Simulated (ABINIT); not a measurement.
# WS2 (Tungstenite): G0W0 with and without spin-orbit coupling, part 2 of 2

Wanted: the effect of spin-orbit coupling on the quasiparticle gap of WS2 (Tungstenite).

ABINIT 10.8.3; PBE and many-body steps on it, plane waves. Known limits of the many-body steps: not at the basis limit; screening head approximate; no spin-orbit coupling in some runs; coarse k mesh.

So far. Step 4 (Scalar-relativistic): The gap on the mesh goes from 1.31 eV to 1.98 eV, a correction of +0.67 eV. Step 5 (Empty states on the mesh, 3×3×1 mesh, 578 bands): On this mesh the gap is 1.233 eV.

## 7. With spin-orbit coupling

This step: G0W0 on PBE with spin-orbit coupling, plane waves, norm-conserving pseudopotentials.

run.abi reads:

```
acell 3*1.0 Angstrom
rprim 
  3.153199999992 0.000000000002 0.000000000000
  -1.576599999998 2.730751303206 0.000000000000
  0.000000000000 0.000000000000 12.323000000000
ntypat 2
znucl 74 16
natom 6
typat 1 1 2 2 2 2
xred 
  0.333333333333 0.666666666667 0.250000000000
  0.666666666667 0.333333333333 0.750000000000
  0.333333333333 0.666666666667 0.622500000000
  0.666666666667 0.333333333333 0.122500000000
  0.333333333333 0.666666666667 0.877500000000
  0.666666666667 0.333333333333 0.377500000000
pp_dirpath "pseudos"
pseudos "W.upf, S.upf"
ecut 31
nspinor 2
ngkpt 3 3 1
nshiftk 1
shiftk 0 0 0
kptopt 1
chksymbreak 0
istwfk *1
occopt 1
irdwfk 1
optdriver 4
nband 526
gwcalctyp 0
ecutsigx 31
symsigma 0
nkptgw 2
kptgw 
  0.0000000000 0.0000000000 0.0000000000
  0.3333333333 0.3333333333 0.0000000000
bdgw 
  49 56
  49 56
ecuteps 6.7
irdscr 1
ppmodel 1
indata_prefix "in"
outdata_prefix "out"
tmpdata_prefix "tmp"
```

Launch:

```
OMP_NUM_THREADS=1 mpirun -n 4 abinit run.abi > log
```

Numbers of over 12 decimals in the logs are rounded to 6 here.

Output:

```text
.Version 10.8.3 of ABINIT. v10.8.2 released Aug 2026.

 Symmetries : space group P6_3/m m c (#194); Bravais hP (primitive hexag.)
[... echo of the input left out ...]
== DATASET  1 ==================================================================
-   mpi_nproc: 4, omp_nthreads: 1 (-1 if OMP is not activated)

--- !DatasetInfo
iteration_state: {dtset: 1, }
dimensions: {natom: 6, nkpt: 3, mband: 526, nsppol: 1, nspinor: 2, nspden: 1, mpw: 5917, }
cutoff_energies: {ecut:  31.0, pawecutdg:  -1.0, }
electrons: {nelect:   5.20000000E+01, charge:   0.00000000E+00, occopt:   1.00000000E+00, tsmear:   1.00000000E-02, }

 SIGMA: Calculation of the GW corrections

 Based on a program developped by R.W. Godby, V. Olevano, G. Onida, and L. Reining.
 Incorporated in ABINIT by V. Olevano, G.-M. Rignanese, and M. Torrent.
.Using double precision arithmetic ; gwpc =  8

[... cell and pseudopotentials left out ...]
--------------------------------------------------------------------------------

 ==== K-mesh for the wavefunctions ====
 Number of points in the irreducible wedge :     3
[... list of points left out ...]
 Together with 24 symmetry operations and time-reversal symmetry
 yields     9 points in the full Brillouin Zone.

 ==== Q-mesh for screening function ====
 Number of points in the irreducible wedge :     3
[... list of points left out ...]
 Together with 24 symmetry operations and time-reversal symmetry
 yields     9 points in the full Brillouin Zone.

 vcoul_init : cutoff-mode = AUXILIARY_FUNCTION
 q-points for optical limit:   1
     1)      0.000010    0.000020    0.000030
 setmesh: FFT mesh size selected  =    25x   25x  120
          total number of points  =        75000

 Number of electrons calculated from density =   52.0000; Expected =   52.0000
[...]
number of omega for Sigma on real axis              0
 max omega for Sigma on real axis  [eV]           0.00
 zcut for avoiding poles [eV]                     0.10

 EPSILON^-1 parameters (SCR file):
 dimension of the eps^-1 matrix on file            603
 dimension of the eps^-1 matrix used               603
 number of plane-waves for wavefunctions          5885
 number of bands                                   526
 number of q-points in IBZ                           3
 number of frequencies                               2
 number of real frequencies                          1
 number of imag frequencies                          1

 matrix elements of self-energy operator (all in [eV])

 Perturbative Calculation

--- !SelfEnergy_ee
iteration_state: {dtset: 1, }
kpoint     : [   0.000,    0.000,    0.000, ]
spin       : 1
KS_gap     :    2.187
QP_gap     :    2.581
Delta_QP_KS:    0.394
data: !SigmaeeData |
     Band     E0 <VxcDFT>   SigX SigC(E0)      Z dSigC/dE  Sig(E)    E-E0       E
       49   8.334 -14.394 -15.648   1.065   0.788  -0.270 -14.543  -0.149   8.185
       50   8.334 -14.394 -15.648   1.065   0.788  -0.270 -14.543  -0.149   8.185
       51   9.534 -15.518 -16.393   0.791   0.783  -0.277 -15.584  -0.066   9.468
[...]
--- !SelfEnergy_ee
iteration_state: {dtset: 1, }
kpoint     : [   0.333,    0.333,    0.000, ]
spin       : 1
KS_gap     :    1.649
QP_gap     :    2.355
Delta_QP_KS:    0.706
data: !SigmaeeData |
     Band     E0 <VxcDFT>   SigX SigC(E0)      Z dSigC/dE  Sig(E)    E-E0       E
[...]
55  10.814 -16.345 -11.258  -4.322   0.784  -0.275 -15.744   0.600  11.414
       56  10.814 -16.345 -11.258  -4.322   0.784  -0.275 -15.744   0.600  11.414

== END DATASET(S) ==============================================================
================================================================================

 -outvars: echo values of variables after computation  --------
           etotal      0.0000000000E+00
            nband         526
             nkpt           3
          spgroup         194
 [... the other variables as echoed above ...]

 Calculation completed.
```

Wall time 9.2 min (4 MPI ranks of Arm Neoverse V2, shared host); peak memory 2.7 GiB.

This step gave:

```
G0W0 gap on the points computed              : 1.894 eV
starting gap on the mesh                     : 1.233 eV
k of the valence top                         : 0, 0, 0
k of the conduction bottom                   : 0.3333, 0.3333, 0
Z at the valence top                         : 0.783
Z at the conduction bottom                   : 0.785
least direct G0W0 gap on the computed points : 2.354 eV
```

Against G0W0 in ABINIT (3×3×1 mesh, 263 bands, screening to 182.3 eV, Godby-Needs plasmon pole), the gap moves by −0.084 eV.

## 8. The runs together

Times are wall times on 4 MPI ranks of Arm Neoverse V2, shared host, good to a factor of about two. A run's time includes the screening step that it read.

```
                     run   mesh  bands  screening cutoff (eV)  DFT gap (eV)  gap on the mesh (eV)  direct (eV)  ε∞ used    time
     scalar-relativistic  3×3×1    263                  182.3         1.305                 1.978        2.530    18.03    56 s
with spin-orbit coupling  3×3×1    526                  182.3         1.233                 1.894        2.354    18.91  12 min
```

## 9. Summary of results

| Item | Value |
| --- | --- |
| scalar-relativistic | 1.978 eV |
| with spin-orbit coupling | 1.894 eV |
| known limits | not at the basis limit; screening head approximate; no spin-orbit coupling in some runs; coarse k mesh |

In words: With spin-orbit coupling: −0.084 eV against scalar-relativistic, −0.072 eV of it in the start. Bands and cutoff are finite, so the gap is not at the basis limit. The miss can reach some tenths of an eV and take either sign; the mesh is an error of its own. In the G0W0 runs levels were corrected at 2 k points alone, so a gap called «on the mesh» is the least over those, and an edge elsewhere would be missed. The 3×3×1 mesh is coarse for this cell, which bears on the long-range parts of exchange and screening. The long-wavelength limit of the screening leaves out the non-local commutator, which shifts ε∞.

[Paths, hosts, dates, memory and timing lines, banners, echoed tables and standing remarks are left out of the program output.]

[Logs are printed without paths, hosts, clocks, repeated set-up lines and the standing remarks that a program may print on its own settings, such as how far it seeks lower states.]

[Runs of the session that timed out or met a known fault of the program may be left out.]

[Hosts, paths, dates, database ids (printed as entryN), source tags and the programs' standing remarks are cut or masked in the printed files.]

[G0W0 gaps are taken among the corrected bands and points alone; a level outside them can change the order at an edge.]

[Where the unnamed code stands beside ABINIT at settings called matched, ABINIT's density can come from a denser mesh and the files from another edition; pairs whose starting gaps differed by over 0.03 eV were left out, so agreement reads better than it is.]
